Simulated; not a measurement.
# Bi_P (+1) in a 48-atom cell of AgP2 (P2_1/c), part 2 of 2

Wanted: the geometry of Bi_P at charge +1 in AgP2 (P2_1/c), and the states that it brings. We take a cell of 48 host atoms with 1 P taken out and 1 Bi put in.

Plane-wave PAW DFT, PBEsol; relaxation and single points of a defect supercell at fixed charge in a uniform background.

So far: The starting structure; Relaxation, PBEsol.

## Step 3: Single point on the relaxed structure

Level of this step: plane-wave PAW DFT, PBEsol; single point of a charged defect supercell on the structure relaxed with PBEsol.

This run also reports how far each state near the gap is spread, and the spin density at the nuclei.

Contents of qp1_M1.point/input.yaml:

```yaml
crystal:
  checkpoint: "../qp1_M1.relax.run"
  host: checkpoint
total_charge: 1
basis:
  ecutwfc: 420
  xc_grid: 2
hamiltonian:
  xc: pbesol
kpoints:
  mp_grid: { grid: [1, 1, 1] }
magnetization:
  spin_polarized: true
  initial_magnetization: 1
  spin_locking: { lock_magnetization: hard }
scf:
  occupations: { method: fixed }
  max_iter: 100
output:
  forces: true
  eigenvalues: true
  charged_corrections:
    epsilon: [[14.66, 0.0, -0.04], [0.0, 16.75, 0.0], [-0.04, 0.0, 15.66]]
    static_epsilon: [15.1, 17.79, 16.13]
    defect_position: [0.254873, 0.502088, 0.341216]
  eigenstates: { localisation: true }
  populations: true
  efg: {}
checkpoint:
  read: "../qp1_M1.relax.run"
  write: "../qp1_M1.point.run"
  compress: false
  write_wavefunctions: false
  write_every: 100000
```

On the command line:

```
$ dft run input.yaml --threads 4 --pin off --max-ram 6594MiB --backend cpu --events-out ev --progress --plain --runs-dir out
```

Numbers of over 12 decimals in the logs are rounded to 6 here.

Output:

```text
[...]
crystal.checkpoint: the structure is that of <dir>, a `relax` run, at its step 9: its result, under pbesol at a charge of 1 e; 48 atoms read, 0 with a starting moment; crystal.structure_sha256 for this input is
Ag, Bi: output.efg is read without spin–orbit coupling, which moves field gradients at and beside such atoms by some per cent and up to a factor of two; PAW files take it under magnetization.noncollinear and magnetization.spin_orbit
[...]
Crystal: 48 atoms, lattice volume = 876.677 Å³
Basis set: ecut = 420 eV, 17181 PW (Γ), exchange–correlation on 180×128×180 points (8 copies of the dense FFT grid, shifted against one another)
Bands: 285, of which v1, the nominal top of the filled ones, is band 237 counted from 1 (236 counted from 0)
Symmetry: 1 space group operations
[...]
k-points: 1
[...]
Stability of the state it starts from, as read at its close in the collinear treatment: not read negative (Ritz values of 1 − χ₀K, real part plus size of imaginary part, from 1.1 to 1.4, by its mixing steps under no symmetry); [...]
Starting moments: Σ|m| = 1 μB on 48 of 48 sites; this step starts from the density that it was given
[...]
SCF iter   1: F=—  HF=-155551.202046 eV  |F-HF|=—  |Δ(HF+E_count)|=         —  Δρ=1.23e-6 (↑1.19e-6 ↓1.23e-6)  dr2=5.82e-8  dr2_m=3.67e-11  M=1.000 μB ∫|m|=1.082 μB  β_m=0.30  ethr=3.89e-11  ⟨swp⟩=3.5  Hψ=1423  notcnv=0
[...]
SCF iter   2: F=-155551.202046 eV  HF=-155551.202046 eV  |F-HF|=5.27e-9  |Δ(HF+E_count)|=   8.15e-9  Δρ=5.49e-7 (↑5.39e-7 ↓5.49e-7)  dr2=1.46e-8  dr2_m=1.36e-11  M=1.000 μB ∫|m|=1.082 μB  ethr=1.23e-11  ⟨swp⟩=2.0  Hψ=1051  notcnv=0
SCF 1 converged in 2 iterations: F = -155551.202046 eV  dr2 = 1.46e-8
[...]
SCF converged after 2 iterations
[...]
Magnetization: 1.0000 μB (237.0000 up, 236.0000 down)
Absolute magnetization: 1.0873 μB (∫|ρ↑−ρ↓|, with the PAW one-centre terms)
[...]
Per-site moments (μB) at R_I (Å): [(0.012951, 1.013570), (0.00725765, 1.006730), (0.00897395, 1.000422), [... 45 left out ...]
Free energy (F): -155551.202046 eV
[...]
Internal energy: -155551.202046 eV  (E = F + TS)
E sigma→0 (E₀):  -155551.202046 eV
Fermi energy:    10.601627 (↑ 10.601627, ↓ 10.502968) eV
[...]
--- Forces (eV/Å), atoms counted from 1 ---
  atom   1  Ag     0.00355177    -0.00889009    -0.01122206
  atom   2  Ag     0.00214548    -0.00339665     0.00344175
  [... 2 atoms left out ...]
  atom   5  Ag     0.00501990     0.00553184     0.00269973
  [... 10 atoms left out ...]
  atom  16  Ag    -0.01123898    -0.00378492    -0.01131356
  [... 4 atoms left out ...]
  atom  21  P     -0.00058211    -0.01860726     0.00332035
  [... 5 atoms left out ...]
  atom  27  P      0.00013523    -0.00043153     0.00814056
  [... 2 atoms left out ...]
  atom  30  Bi     0.01056423     0.00247891    -0.01008975
  [... 3 atoms left out ...]
  atom  34  P     -0.00339947     0.01732835    -0.00221090
  [... 2 atoms left out ...]
  atom  37  P      0.00478189     0.00699091     0.00087181
  [... 3 atoms left out ...]
  atom  41  P     -0.01137707    -0.00196312    -0.00207806
  [... 4 atoms left out ...]
  atom  46  P     -0.00533125    -0.00282147    -0.00865048
  [... 2 atoms left out ...]
  max |Σ_I F_I| component: 1.02e-5 eV/Å
--- PAW observables at the nuclei: V_zz in 10²¹ V/m², potentials from the cell's mean, atoms counted from 1 ---
  atom   1  Ag V_zz =    -6.035522   η = 0.6869   by run symmetry: allowed
            electrostatic potential = -7476.203050 V   contact ρ = 946998.399781 e/Å³   contact ρ_s (e/Å³): all electrons -0.026797, valence +0.001124
  [... 6 lines on atoms farther from the defect left out ...]
  atom   5  Ag V_zz =    -5.392063   η = 0.7626   by run symmetry: allowed
[...]
atom  16  Ag V_zz =    -9.594427   η = 0.3556   by run symmetry: allowed
[...]
atom  21  P  V_zz =    -5.279770   η = 0.9400   by run symmetry: allowed
[...]
atom  27  P  V_zz =    -6.222144   η = 0.4542   by run symmetry: allowed
[...]
atom  30  Bi V_zz =   -30.373328   η = 0.7647   by run symmetry: allowed
[...]
atom  34  P  V_zz =    +7.398486   η = 0.6036   by run symmetry: allowed
[...]
atom  37  P  V_zz =    -6.638042   η = 0.8927   by run symmetry: allowed
[...]
atom  41  P  V_zz =    -7.828884   η = 0.9724   by run symmetry: allowed
[...]
atom  46  P  V_zz =    -8.034904   η = 0.7717   by run symmetry: allowed
[...]
--- Charged-cell corrections in eV (Makov–Payne, q = +1.000 e, ε = [[14.660, 0.000, -0.040], [0.000, 16.750, 0.000], [-0.040, 0.000, 15.660]] of the electrons, [15.100, 17.790, 16.130] with the ions) ---
[...]
F Makov-Payne    = n/a  (the rows are of the electrons' constant alone; dft place-levels tells what screens the charge)
[...]
--- Band table (eV) ---
[...]
--- Löwdin populations: 48 sites ---
  site symbol       q [e]    m [muB]
     0     Ag     18.4483     0.0104
     1     Ag     18.4350     0.0059
  [... 2 atoms left out ...]
     4     Ag     18.4401     0.0075
  [... 10 atoms left out ...]
    15     Ag     18.4920     0.0058
  [... 4 atoms left out ...]
    20      P      5.0212     0.0710
  [... 5 atoms left out ...]
    26      P      4.9047     0.0187
  [... 2 atoms left out ...]
    29     Bi     14.6702     0.0277
  [... 3 atoms left out ...]
    33      P      5.3783     0.0125
  [... 2 atoms left out ...]
    36      P      5.3961     0.0164
  [... 3 atoms left out ...]
    40      P      5.2694     0.0144
  [... 4 atoms left out ...]
    45      P      5.2749     0.0087
  [... 2 atoms left out ...]
  spilling = 0.010179 (of n_electrons = 473.000000)
```

It took 8.9 s on 4 threads of AMD EPYC 9R45, shared host; peak memory 1.8 GiB; 32 s of CPU time.

From eigenstates.tsv, first k-point; energies on the run's zero. The participation number counts the atoms that a state is spread over, of 48; bands count from 0.

| spin | band | energy (eV) | occupation | participation | largest share on | share |
| --- | --- | --- | --- | --- | --- | --- |
| down | 230 | 9.959 | 1.00 | 38.5 | Ag2 | 0.05 |
| down | 231 | 9.967 | 1.00 | 33.9 | P35 | 0.07 |
| down | 232 | 10.018 | 1.00 | 29.4 | P39 | 0.07 |
| down | 233 | 10.107 | 1.00 | 34.4 | P47 | 0.07 |
| down | 234 | 10.374 | 1.00 | 40.9 | P18 | 0.05 |
| down | 235 | 10.503 | 1.00 | 38.8 | P48 | 0.05 |
| down | 236 | 10.658 | 0.00 | 42.9 | P21 | 0.05 |
| down | 237 | 11.722 | 0.00 | 45.2 | Bi30 | 0.03 |
| down | 238 | 11.865 | 0.00 | 36.5 | P42 | 0.06 |
| down | 239 | 11.929 | 0.00 | 38.8 | Bi30 | 0.05 |
| down | 240 | 11.933 | 0.00 | 38.8 | P24 | 0.05 |
| up | 231 | 9.944 | 1.00 | 37.3 | P35 | 0.05 |
| up | 232 | 10.006 | 1.00 | 29.2 | P39 | 0.07 |
| up | 233 | 10.093 | 1.00 | 34.1 | P47 | 0.06 |
| up | 234 | 10.355 | 1.00 | 40.9 | P18 | 0.05 |
| up | 235 | 10.485 | 1.00 | 38.8 | P48 | 0.05 |
| up | 236 | 10.602 | 1.00 | 43.5 | P21 | 0.05 |
| up | 237 | 11.705 | 0.00 | 45.3 | Bi30 | 0.03 |
| up | 238 | 11.851 | 0.00 | 36.3 | P42 | 0.06 |
| up | 239 | 11.910 | 0.00 | 39.0 | Bi30 | 0.05 |
| up | 240 | 11.915 | 0.00 | 39.2 | P24 | 0.05 |
| up | 241 | 11.990 | 0.00 | 42.4 | P21 | 0.04 |

Under PBEsol at the zone centre alone, the highest filled state is spin up, spread over 43 of 48 atoms, and the lowest empty one, 0.06 eV above it, is spin down, spread over 43 of 48 atoms.

Löwdin populations of the atoms near the centre, and their excess over far atoms of the same element, which can also hold differences between inequivalent host sites (the log counts sites from 0):

| atom | distance from the centre (Å) | electrons | excess |
| --- | --- | --- | --- |
| Bi30 | 0.33 | 14.670 | - |
| P37 | 2.41 | 5.396 | 0.304 |
| P21 | 2.44 | 5.021 | -0.071 |
| P34 | 2.51 | 5.378 | 0.286 |
| Ag16 | 3.14 | 18.492 | 0.050 |
| P46 | 3.44 | 5.275 | 0.183 |
| Ag1 | 3.47 | 18.448 | 0.007 |
| P27 | 3.51 | 4.905 | -0.187 |

The atoms' spheres hold 0.57 of the 1 μB, none over 0.04 μB.

Contact couplings A = (2/3) μ0 ge μB gN μN ρs / (2S h), for each element's most abundant magnetic isotope:

| atom | isotope | distance from the centre (Å) | contact spin density (e/Å³) | A (MHz) |
| --- | --- | --- | --- | --- |
| Bi30 | 209Bi | 0.33 | 4.28 | 464.0 |
| P22 | 31P | 4.76 | 0.315 | 84.6 |
| P29 | 31P | 6.11 | 0.202 | 54.2 |
| P21 | 31P | 2.44 | 0.190 | 50.9 |
| P43 | 31P | 5.61 | 0.178 | 47.8 |
| P26 | 31P | 6.22 | 0.165 | 44.4 |
| P17 | 31P | 4.18 | 0.159 | 42.7 |
| P42 | 31P | 3.85 | 0.157 | 42.2 |
| P18 | 31P | 5.36 | 0.155 | 41.7 |
| P24 | 31P | 6.13 | 0.147 | 39.4 |

## Step 4: A twin run

The first relaxation is repeated from another random start, with a change in its input.

Contents of qp1_M1.try1/input.yaml:

```yaml
crystal:
  lattice:
    - [-9.24036559, 5.0204456, 7.12328091]
    - [3.04532869, -5.0204456, 7.10123043]
    - [9.24036559, 5.0204456, -7.12328091]
  atoms:
    - { symbol: Ag, position: [0.07277896, 0.47943383, 0.45230513] }
    - { symbol: Ag, position: [0.07277896, 0.97943383, 0.95230513] }
[... 2 atom lines left out ...]
    - { symbol: Ag, position: [0.4728713, 0.27056617, 0.34334513] }
[... 8 atom lines left out ...]
    - { symbol: Ag, position: [0.0271287, 0.72943383, 0.15665487] }
[... 1 atom line left out ...]
    - { symbol: Ag, position: [0.5271287, 0.72943383, 0.65665487] }
[... 4 atom lines left out ...]
    - { symbol: P, position: [0.24198285, 0.49510492, 0.15529351] }
[... 3 atom lines left out ...]
    - { symbol: P, position: [0.33981142, 0.24510492, 0.50312208] }
[... 1 atom line left out ...]
    - { symbol: P, position: [0.83981142, 0.24510492, 0.00312208] }
[... 2 atom lines left out ...]
    - { symbol: Bi, position: [0.25801715, 0.50489508, 0.34470649] }
[... 3 atom lines left out ...]
    - { symbol: P, position: [0.03504972, 0.51549928, 0.24790175] }
[... 2 atom lines left out ...]
    - { symbol: P, position: [0.23240247, 0.23450072, 0.26955044] }
[... 3 atom lines left out ...]
    - { symbol: P, position: [0.46495028, 0.48450072, 0.25209825] }
[... 4 atom lines left out ...]
    - { symbol: P, position: [0.26759753, 0.76549928, 0.23044956] }
[... 1 atom line left out ...]
    - { symbol: P, position: [0.76759753, 0.76549928, 0.73044956] }
  host:
    repeats: [1, 1, 1]
    atoms:
      - { symbol: Ag, position: [0.07277896, 0.47943383, 0.45230513] }
      - { symbol: Ag, position: [0.07277896, 0.97943383, 0.95230513] }
      # ... 46 more atoms of the perfect host
total_charge: 1
basis:
  ecutwfc: 420
  xc_grid: 2
hamiltonian:
  xc: pbesol
kpoints:
  mp_grid: { grid: [1, 1, 1] }
magnetization:
  spin_polarized: true
  initial_magnetization: 1
  spin_locking: { lock_magnetization: hard }
scf:
  occupations: { method: fixed }
  max_iter: 100
output:
  forces: true
  charged_corrections:
    epsilon: [[14.66, 0.0, -0.04], [0.0, 16.75, 0.0], [-0.04, 0.0, 15.66]]
    static_epsilon: [15.1, 17.79, 16.13]
    defect_position: [0.254873, 0.502088, 0.341216]
relax:
  f_tol: 0.02
  max_steps: 40
  random_displacement: { amplitude: 0.05, seed: 2317 }
  constraints:
    - { sites: [2, 3, 9, 11, 12, 14, 17, 18, 21, 22, 23, 25, 27, 28, 30, 31, 32, 34, 37, 38, 39, 42, 43, 44, 46], fix: xyz }
```

Output:

```text
[...]
Crystal: 48 atoms, lattice volume = 876.677 Å³
Basis set: ecut = 420 eV, 17181 PW (Γ), exchange–correlation on 180×128×180 points (8 copies of the dense FFT grid, shifted against one another)
Bands: 285, of which v1, the nominal top of the filled ones, is band 237 counted from 1 (236 counted from 0)
Symmetry: 1 space group operations
k-points: 1
[...]
Starting moments: Σ|m| = 1 μB on 48 of 48 sites
[...]
SCF iter   1: F=—  HF=-155555.454546 eV  |F-HF|=—  |Δ(HF+E_count)|=         —  Δρ=2.90e-2 (↑2.90e-2 ↓2.87e-2)  dr2=3.53e1  dr2_m=6.31e-3  M=1.000 μB ∫|m|=1.007 μB  β_m=0.30  ethr=3.10e-3  ⟨swp⟩=6.0  Hψ=2034  notcnv=0  defer=88
[...]
SCF iter   9: F=-155547.338544 eV  HF=-155547.338546 eV  |F-HF|=1.93e-6  |Δ(HF+E_count)|=   2.68e-6  Δρ=9.26e-6 (↑8.94e-6 ↓9.26e-6)  dr2=3.31e-6  dr2_m=1.42e-9  M=1.000 μB ∫|m|=1.079 μB  ethr=2.11e-9  ⟨swp⟩=4.0  Hψ=1783  notcnv=0
SCF 1 converged in 9 iterations: F = -155547.338544 eV  dr2 = 3.31e-6
[...]
relax step   1: F+E_penalty+E_count = -155547.33854358 eV  Δ(F+E_penalty+E_count) = +0.000e0 eV  max|allowed force component| = 6.116e0 eV/Å  Δτ_max = 0.0000 Å  (9 SCF iters, dr2 threshold 1.00e-5 eV, accepted)
[...]
relax step   2: F+E_penalty+E_count = -155550.22125361 eV  Δ(F+E_penalty+E_count) = -2.883e0 eV  max|allowed force component| = 1.360e0 eV/Å  Δτ_max = 0.1949 Å  (5 SCF iters, dr2 threshold 1.00e-4 eV, accepted)
[...]
[... 3 atoms left out ...]
  atom  25  P     -0.00799673    -0.00773529     0.00411302
  [... 1 atom left out ...]
  atom  27  P     -0.00133743    -0.00273961    -0.00484404
  [... 2 atoms left out ...]
  atom  30  Bi    -0.00713482     0.00645008    -0.00618794
  [... 3 atoms left out ...]
  atom  34  P      0.00134650    -0.00027795    -0.00237497
  [... 2 atoms left out ...]
  atom  37  P      0.01252987     0.00128548     0.00814657
  [... 8 atoms left out ...]
  atom  46  P     -0.00228838     0.01416455    -0.01261610
[...]
max |Σ_I F_I| component: 1.70e-5 eV/Å
[...]
E_corr1          = +0.127498  (monopole, in the medium of both constants, with the held ions' static answer)
[...]
--- Band table (eV) ---
[...]
--- Relaxed structure (8 steps of the walk, 7 accepted, 0 SCFs on fresh bases) ---
  F+E_penalty+E_count = -155551.04468598 eV   max|allowed force component| = 1.895e-2 eV/Å
  atoms:
    - { symbol: Ag, position: [0.076665, 0.482653, 0.458237] }
    - { symbol: Ag, position: [0.080390, 0.986737, 0.957182] }
[...]
- { symbol: Ag, position: [0.475643, 0.260406, 0.343170] }
[...]
- { symbol: Ag, position: [0.601567, 0.783850, 0.747495] }
[...]
- { symbol: P, position: [0.239756, 0.493880, 0.140662] }
[...]
- { symbol: P, position: [0.346188, 0.233229, 0.512545] }
    [... 1 atom left out ...]
    - { symbol: P, position: [0.842045, 0.248185, 0.006744] }
[...]
- { symbol: Bi, position: [0.290003, 0.539098, 0.388807] }
    [... 3 atoms left out ...]
    - { symbol: P, position: [0.014271, 0.524264, 0.243946] }
    [... 2 atoms left out ...]
    - { symbol: P, position: [0.242303, 0.210049, 0.277689] }
    [... 8 atoms left out ...]
    - { symbol: P, position: [0.269574, 0.766133, 0.228679] }
    [... 2 atoms left out ...]
[key lines of the parts left out:]
SCF converged after 7 iterations
Magnetization: 1.0000 μB (237.0000 up, 236.0000 down)
Free energy (F): -155551.044686 eV
Fermi energy:    10.612676 (↑ 10.612676, ↓ 10.501008) eV
```

Run time: 36 s. Hardware: 4 threads; peak memory 1.9 GiB; 2.3 min of CPU time.

The run converged with other settings, drawn as a test and not checked for convergence; the results below rest on the first set.

What was changed: neighbours alone relax (within 4.5 A).

Its energy stands 0.157 eV above that of the sound run.

## Step 5: Summary of results

| Item | Value |
| --- | --- |
| charge | +1 |
| total moment | 1.00 μB, locked in the input |
| energy gained in the first finished relaxation of this state as set up | 4.53 eV, from the randomly displaced start |
| largest displacement from the ideal sites | 0.71 Å |
| neighbours of Bi30 | P 2.58, P 2.59, P 2.62, Ag 2.84, P 3.41, Ag 3.44 Å |
| move of Bi30 off its site | 0.34 Å |
| highest filled state at the first k-point | spin up, spread over 43 of 48 atoms |
| lowest empty state at the first k-point | 0.06 eV above it, spin down, spread over 43 of 48 atoms |

What this shows: At charge +1 the cell relaxes by 4.53 eV from its start (a figure that depends in part on that start) in its first finished relaxation; after the last one (PBEsol) atoms stand up to 0.71 Å from the ideal sites; at the first k-point the highest filled state is spread over 43 of 48 atoms and the lowest empty one lies 0.06 eV above it. The energy fell by 4.533 eV from the randomly displaced start; against the sites as typed, Ag16 ends farthest off, by 0.71 Å, once the mean shift is taken out. Under PBEsol the spin or a carrier reads as spread out; as far as it is, those hyperfine couplings shrink as the cell grows and aren't those of a centre alone. Keep in mind: sampling at the zone centre alone can move energies of charged and open-shell states by tenths of an eV or more in cells of this size; PBEsol makes the gap too small and tends to spread out bound carriers; spin–orbit coupling, which can matter with heavy atoms, is left out.

[Logs are printed without paths, hosts, clocks, repeated set-up lines and the standing remarks that a program may print on its own settings, such as how far it seeks lower states.]

[Hosts, paths, dates, database ids (printed as entryN), source tags and the programs' standing remarks are cut or masked in the printed files.]

[A defect's name tells the site on which it was built; relaxed atoms can leave that site.]

[For some hosts the program warned that the k-mesh of the response run may be too coarse for force constants and the static dielectric constant; such warnings are not shown here.]
